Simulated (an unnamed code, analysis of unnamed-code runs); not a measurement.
**Formation energy and levels of the vacancy V_Cl (site 2) in AlCl3 (C2/m)**

Charge states of V_Cl (site 2) in AlCl3 (C2/m), set against the band edges. Model: a cell of 96 host atoms with 1 Cl taken out.

Program: the unnamed code. Level of theory: place-levels on PBEsol runs: charge-transition levels and formation energies with image-charge correction and potential alignment at the atomic sites. Results are calculated unless marked as measured.

## Step 1: Starting point

The cell holds 95 atoms: 24 Al and 71 Cl. Its edges and angles: a = 15.698 Å, b = 11.866 Å, c = 13.156 Å, α = 81.7°, β = 102.6°, γ = 79.1°. It derives from AlCl3 (space group C2/m). Nearest the centre at fractional (0.477, 0.702, 0.395): Al51 at 2.32 Å, Al57 at 2.32 Å, Cl93 at 3.14 Å, Cl14 at 3.30 Å, Cl16 at 3.30 Å, Cl39 at 3.30 Å, Cl41 at 3.30 Å, Cl75 at 3.41 Å.

The host's dielectric constants go in as inputs: (3.40, 3.40, 3.03) for the electrons alone, (6.45, 6.46, 3.66) with the ions, computed on the host (DFPT, PBEsol, on the LDA cell), and a cell off the functional's own equilibrium shifts the ionic part.

The cell's shortest repeat is 11.9 Å.

## Step 2: What was run first

A transition level is the Fermi level at which two charge states cost the same, so each charge needs its own total energy, at its own relaxed structure.

Each atom starts 0.08 Å or so off its site in a random direction. Forces are taken at the zone centre alone. The cell holds 1 electron fewer than the neutral one, with a uniform background that keeps it neutral on the whole.

The sampling was tested on the host first: at the k-points planned (1x1x1 Gamma-centred) its energy lies 0.001 eV an atom from the dense-mesh value, under the bound of 0.02 eV set for this test; that bounds the host's error, not the defect's.

One of the inputs; charge, spin and start change from state to state.

Input file qp1.relax_smeared/input.yaml:

```yaml
crystal:
  lattice:
    - [11.86732138, 10.27623685, 0.00710038]
    - [-5.93366069, 10.27623685, -0.00355019]
    - [-1.9059097, 0.0, 6.29588]
  atoms:
    - { symbol: Al, position: [0.05554425, 0.11108849, 0.0] }
    - { symbol: Al, position: [0.05554425, 0.61108849, 0.0] }
    - { symbol: Al, position: [0.38887758, 0.27775516, 0.0] }
    - { symbol: Al, position: [0.38887758, 0.77775516, 0.0] }
    - { symbol: Al, position: [0.72221091, 0.44442182, 0.0] }
    - { symbol: Al, position: [0.72221091, 0.94442182, 0.0] }
    - { symbol: Al, position: [0.27778909, 0.05557818, 0.0] }
    - { symbol: Al, position: [0.27778909, 0.55557818, 0.0] }
    - { symbol: Al, position: [0.61112242, 0.22224484, 0.0] }
    - { symbol: Al, position: [0.61112242, 0.72224484, 0.0] }
    - { symbol: Al, position: [0.94445575, 0.38891151, 0.0] }
    - { symbol: Al, position: [0.94445575, 0.88891151, 0.0] }
    - { symbol: Cl, position: [0.2639311, 0.2360689, 0.78891446] }
    - { symbol: Cl, position: [0.2639311, 0.7360689, 0.78891446] }
    - { symbol: Cl, position: [0.59726443, 0.40273557, 0.78891446] }
    - { symbol: Cl, position: [0.59726443, 0.90273557, 0.78891446] }
    - { symbol: Cl, position: [0.93059776, 0.06940224, 0.78891446] }
    - { symbol: Cl, position: [0.93059776, 0.56940224, 0.78891446] }
    - { symbol: Cl, position: [0.06940224, 0.43059776, 0.21108554] }
    - { symbol: Cl, position: [0.06940224, 0.93059776, 0.21108554] }
    - { symbol: Cl, position: [0.40273557, 0.09726443, 0.21108554] }
    - { symbol: Cl, position: [0.40273557, 0.59726443, 0.21108554] }
    - { symbol: Cl, position: [0.7360689, 0.2639311, 0.21108554] }
    - { symbol: Cl, position: [0.7360689, 0.7639311, 0.21108554] }
    - { symbol: Cl, position: [0.30897185, 0.37068266, 0.21090902] }
    - { symbol: Cl, position: [0.30897185, 0.87068266, 0.21090902] }
    - { symbol: Cl, position: [0.64230518, 0.03734933, 0.21090902] }
    - { symbol: Cl, position: [0.64230518, 0.53734933, 0.21090902] }
    - { symbol: Cl, position: [0.97563851, 0.204016, 0.21090902] }
    - { symbol: Cl, position: [0.97563851, 0.704016, 0.21090902] }
    - { symbol: Cl, position: [0.14413116, 0.03552335, 0.78909098] }
    - { symbol: Cl, position: [0.14413116, 0.53552335, 0.78909098] }
    - { symbol: Cl, position: [0.47746449, 0.20219002, 0.78909098] }
    - { symbol: Cl, position: [0.47746449, 0.70219002, 0.78909098] }
    - { symbol: Cl, position: [0.81079783, 0.36885668, 0.78909098] }
    - { symbol: Cl, position: [0.81079783, 0.86885668, 0.78909098] }
    - { symbol: Cl, position: [0.02436149, 0.295984, 0.78909098] }
    - { symbol: Cl, position: [0.02436149, 0.795984, 0.78909098] }
    - { symbol: Cl, position: [0.35769482, 0.46265067, 0.78909098] }
    - { symbol: Cl, position: [0.35769482, 0.96265067, 0.78909098] }
    - { symbol: Cl, position: [0.69102815, 0.12931734, 0.78909098] }
    - { symbol: Cl, position: [0.69102815, 0.62931734, 0.78909098] }
    - { symbol: Cl, position: [0.18920217, 0.13114332, 0.21090902] }
    - { symbol: Cl, position: [0.18920217, 0.63114332, 0.21090902] }
    - { symbol: Cl, position: [0.52253551, 0.29780998, 0.21090902] }
    - { symbol: Cl, position: [0.52253551, 0.79780998, 0.21090902] }
    - { symbol: Cl, position: [0.85586884, 0.46447665, 0.21090902] }
    - { symbol: Cl, position: [0.85586884, 0.96447665, 0.21090902] }
  supercell: [1, 1, 2]
  defects: [{ vacancy: 33 }]
total_charge: 1
basis:
  ecutwfc: 420
  xc_grid: 2
hamiltonian:
  xc: pbesol
kpoints:
  mp_grid: { grid: [1, 1, 1] }
scf:
  occupations: { method: fermi_dirac, width: 0.01 }
  max_iter: 100
output:
  forces: true
  charged_corrections: { epsilon: [3.4, 3.4, 3.03], static_epsilon: [6.45, 6.46, 3.66] }
relax:
  f_tol: 0.01
  max_steps: 80
  random_displacement: { amplitude: 0.08, seed: 7 }
checkpoint:
  write: "../qp1.relax_smeared.run"
  compress: false
  write_wavefunctions: true
  write_every: 100000
```

Run with:

```bash
$ dft run input.yaml --threads 4 --pin off --max-ram 7536MiB --backend cpu --events-out ev --progress --plain --runs-dir out
```

The run of this state that the levels use, under PBEsol:

Input file qp1.point/input.yaml:

```yaml
crystal:
  checkpoint: "../qp1.relax_smeared.run"
  host: checkpoint
total_charge: 1
basis:
  ecutwfc: 420
  xc_grid: 2
hamiltonian:
  xc: pbesol
kpoints:
  mp_grid: { grid: [1, 1, 1] }
scf:
  occupations: { method: fermi_dirac, width: 0.01 }
  max_iter: 100
output:
  forces: true
  eigenvalues: true
  charged_corrections:
    epsilon: [3.4, 3.4, 3.03]
    static_epsilon: [6.45, 6.46, 3.66]
    defect_position: [0.477464, 0.70219, 0.394545]
  eigenstates: { localisation: true }
  populations: true
  band_densities: [{ bands: [v1, v1] }, { bands: [c1, c1] }]
  write_density: true
  write_potential: true
  volumetric_format: npy
  elf: true
checkpoint:
  read: "../qp1.relax_smeared.run"
  write: "../qp1.point.run"
  compress: false
  write_wavefunctions: false
  write_every: 100000
```

Relaxations under PBEsol at the zone centre alone; times on 4 threads of Arm Neoverse V1, shared host:

| charge | moment (μB) | occupations | outcome | steps | largest displacement against the far atoms (Å) | time |
| --- | --- | --- | --- | --- | --- | --- |
| +1 | 0 | fermi-dirac | converged | 6 | 0.40 | 2.1 min |
| 0 | 1 | fermi-dirac | converged | 8 | 0.30 | 5.6 min |

Single points under PBEsol at the zone centre alone; times on 4 threads of Arm Neoverse V1, shared host:

| charge | moment (μB) | occupations | outcome | time |
| --- | --- | --- | --- | --- |
| +1 | 0 | fermi-dirac | converged | 26 s |
| 0 | 1 | fermi-dirac | converged | 61 s |

Distances (Å) from the ideal centre to the nearest atoms after relaxation with PBEsol:

| charge | moment (μB) | 1. | 2. | 3. | 4. | 5. | 6. |
| --- | --- | --- | --- | --- | --- | --- | --- |
| 0 | 1 | Al 2.32 | Al 2.33 | Cl 3.04 | Cl 3.04 | Cl 3.25 | Cl 3.26 |
| +1 | 0 | Al 2.69 | Al 2.70 | Cl 2.80 | Cl 3.18 | Cl 3.20 | Cl 3.27 |

## Step 3: place-levels, PBEsol

A charged cell interacts with its images and the background, and its potential has another zero than the host's. place-levels removes the first by a point-charge model, screened by the static dielectric constant since the ions have relaxed around the charge, and the second by comparing potentials at atoms far from the defect.

The host is a run of the defect-free crystal in the same cutoffs, grids and k-points, so that basis and sampling errors cancel in part in the differences. Its band edges come from a run of the primitive cell that searches the zone for them. The host is run in a cell of 24 atoms on a matching mesh. Chemical potentials are energies per atom of Cl (Cl2 molecule), run with the same functional and cutoff.

Input file levels.point.yaml:

```yaml
host:
  run: host.point.run
  levels_from: { run: edges.point.run }
states: [qp1.point.run, q0_M1.point.run]
geometry_from:
  qp1.point.run: qp1.relax_smeared.run
  q0_M1.point.run: q0_M1.relax_smeared.run
  host.point.run: host.relax.run
chemical_potentials:
  Cl:
    energy: -1060.711994
    dataset: "<sha256 of the dataset>"
epsilon: [3.4, 3.4, 3.03]
static_epsilon: [6.45, 6.46, 3.66]
vertical:
  - { from: qp1.point.run, to: qp1.point_neutral.run }
```

Run with:

```bash
$ dft place-levels levels.point.yaml -- --threads 4 --pin off --max-ram 7536MiB
```

Numbers of over 12 decimals in the logs are rounded to 6 here.

What it wrote:

```text
[... repeated set-up lines and file paths are left out, and long positions are rounded to six places ...]
(+1/0) 3.599 eV above the valence edge, 1.714 eV under the conduction edge
formation energy of charge +1: +0.347 eV with the Fermi level at the valence edge
formation energy of charge 0: +3.946 eV with the Fermi level at the valence edge
vertical +1 to 0: no energy, since no alignment is typed
  the change from vertical[0].from (qp1.point.run) to vertical[0].to (qp1.point_neutral.run): by its potential at epsilon [3.4, 3.4, 3.03] it stands at 0.497 0.737 0.492, with an rms radius of about 3.3 Å (2.7 1.9 0.0 Å across the planes of the cell's [...]
  edges by pbesol of host.levels_from (edges.point.run), its mesh sampled to repeats of 32.89 Å (the valence edge -0.002 eV and the conduction edge -0.037 eV from those of the host's own run), gap 5.313 eV; the host is sampled to repeats of 11.87 Å
  the defect's cells are sampled to repeats of 11.87 Å, like sampling
  charge +1: -88055.2315 eV with its correction of +0.184 eV, at epsilon [6.45, 6.46, 3.66], aligned at sites: -0.0966 eV, mean over 64 atomic sites at or beyond 5.93 Å from the defect at [0.4775, 0.7022, 0.3945], with -0.009594 for the charge's moments and [...]
  charge 0: +0.000 eV for its dipole among its images, +0.000 omitted
  of states[0] (qp1.point.run): it parts from the run at its places by a charge that spreads by about 2.7 Å along one vector (2.6 Å or more is wide), by its potential at epsilon [3.4, 3.4, 3.03], taken for that of held ions (one typed too small widens it), [...]
  of states[1] (q0_M1.point.run): its only k-point is the zone centre, where a defect's energies can be off by tenths of an eV or more: see "From the zone centre to a mesh" in the quickstart; stability_check_not_made
  of vertical[0].from (qp1.point.run): its only k-point is the zone centre, where a defect's energies can be off by tenths of an eV or more: see "From the zone centre to a mesh" in the quickstart; [...]
  of vertical[0].to (qp1.point_neutral.run): its only k-point is the zone centre, where a defect's energies can be off by tenths of an eV or more: see "From the zone centre to a mesh" in the quickstart; [...]
```

The job ended after 0.29 s (4 threads of Arm Neoverse V1, shared host).

Levels between the charges placed, in eV above the valence top:

|  | gap (eV) | (+1/0) |
| --- | --- | --- |
| PBEsol | 5.31 | 3.60 |

Corrections by state:

| charge | moment (μB) | image terms and alignment (eV) | band filling (eV) | ε used | over the lowest of its charge, as the program ranks them, band filling apart (eV) |
| --- | --- | --- | --- | --- | --- |
| +1 | 0.0 | 0.184 | - | principal values (3.66, 6.45, 6.46) | 0.000 |
| 0 | 1.0 | 0.000 | - | - | 0.000 |

The charged structures listed were also run neutral, and place-levels reads from each pair, by the potential or the spins, how wide the charge is by which they differ; that can be the carrier of either run.

| charge | rms radius (Å) | spread where it is widest against the cell (Å) | wide from (Å) | reading |
| --- | --- | --- | --- | --- |
| +1 | 3.3 | 2.72 | 2.58 | wide |

The neutral runs of these pairs need not share the spin of the lowest neutral state, and very wide values only mean spread over the cell.

From the program's caveats on the states, each cut to its opening words:

- charge +1: it parts from the run at its places by a charge that spreads by about 2.7 Å along one vector (2.6 Å or more is wide), by its potential at epsilon [3.4, 3.4, [...]
- charge +1, 0 (1 μB): its only k-point is the zone centre, where a defect's energies can be off by tenths of an eV or more
- charge +1: its displacements don't fall off away from the defect: farther atoms stand 0.02 Å off the host's places
- charge 0 (1 μB): flagged: stability check not made

The host's formation energy from the elements is -1.610 eV per atom; it sets how far the chemical potentials can move.

Limit set by the element alone; other compounds of these elements are not counted. Chemical potentials from the elements' reference states: Al 0.00 eV, Cl -2.15 eV. Formation energy by charge state (Al-rich; gap 5.31 eV):

| charge | at valence top (eV) | at conduction bottom (eV) | correction included (eV) |
| --- | --- | --- | --- |
| +1 | -1.80 | 3.51 | 0.18 |
| 0 | 1.80 | 1.80 | 0.00 |

| Fermi level (eV) | lowest formation energy (eV) |
| --- | --- |
| 0.00 | -1.80 |
| 0.48 | -1.32 |
| 0.97 | -0.84 |
| 1.45 | -0.35 |
| 1.93 | 0.13 |
| 2.41 | 0.61 |
| 2.90 | 1.10 |
| 3.38 | 1.58 |
| 3.87 | 1.80 |
| 4.35 | 1.80 |
| 4.83 | 1.80 |
| 5.31 | 1.80 |

Limit set by the element alone; other compounds of these elements are not counted. Chemical potentials from the elements' reference states: Cl 0.00 eV, Al -6.44 eV. Formation energies (Cl-rich), with the Fermi level at the valence top and at the conduction bottom (gap 5.31 eV):

| charge | at valence top (eV) | at conduction bottom (eV) | correction included (eV) |
| --- | --- | --- | --- |
| +1 | 0.35 | 5.66 | 0.18 |
| 0 | 3.95 | 3.95 | 0.00 |

```csv
Fermi level (eV),lowest formation energy (eV)
0.00,0.35
0.48,0.83
0.97,1.31
1.45,1.79
1.93,2.28
2.41,2.76
2.90,3.25
3.38,3.73
3.87,3.95
4.35,3.95
4.83,3.95
5.31,3.95
```

## Step 4: What came out

```yaml
gap_of_the_host: 5.31 eV (PBEsol)
level_plus_1_over_0: 3.60 eV above the valence top
lowest_of_the_charges_placed_just_above_the_valence_top_0p02_ev: +1
lowest_of_the_charges_placed_just_below_the_conduction_bottom_0p02_ev: 0
lowest_formation_energy_at_mid_gap_of_the_charges_run_al_rich: 0.86 eV
lowest_formation_energy_at_mid_gap_of_the_charges_run_cl_rich: 3.00 eV
```

In words: Of the charges placed (0 and +1), the lowest changes at 3.60 eV (+1/0) above the valence top, in a gap of 5.31 eV. Charges above +1 and below 0 were not placed, so these runs say nothing of levels that involve them. States placed: +1 at 0 μB; 0 at 1 μB. Other spin states or structures, where not listed, weren't placed. Limits: sampling at the zone centre alone can move energies of charged and open-shell states by tenths of an eV or more in cells of this size; PBEsol makes the gap too small and tends to spread out bound carriers; where a gas molecule sets a chemical potential or the host's formation energy, its binding is uncorrected.

[Logs are printed without paths, hosts, clocks, repeated set-up lines and the standing remarks that a program may print on its own settings, such as how far it seeks lower states.]

[Hosts, paths, dates, database ids (printed as entryN), source tags and the programs' standing remarks are cut or masked in the printed files.]

[Where a table of states has a column of steps, it counts the stored structures, which are thinned; the runs took as many ionic steps or more.]

[A defect's name tells the site on which it was built; relaxed atoms can leave that site.]

[For some hosts the program warned that the k-mesh of the response run may be too coarse for force constants and the static dielectric constant; such warnings are not shown here.]
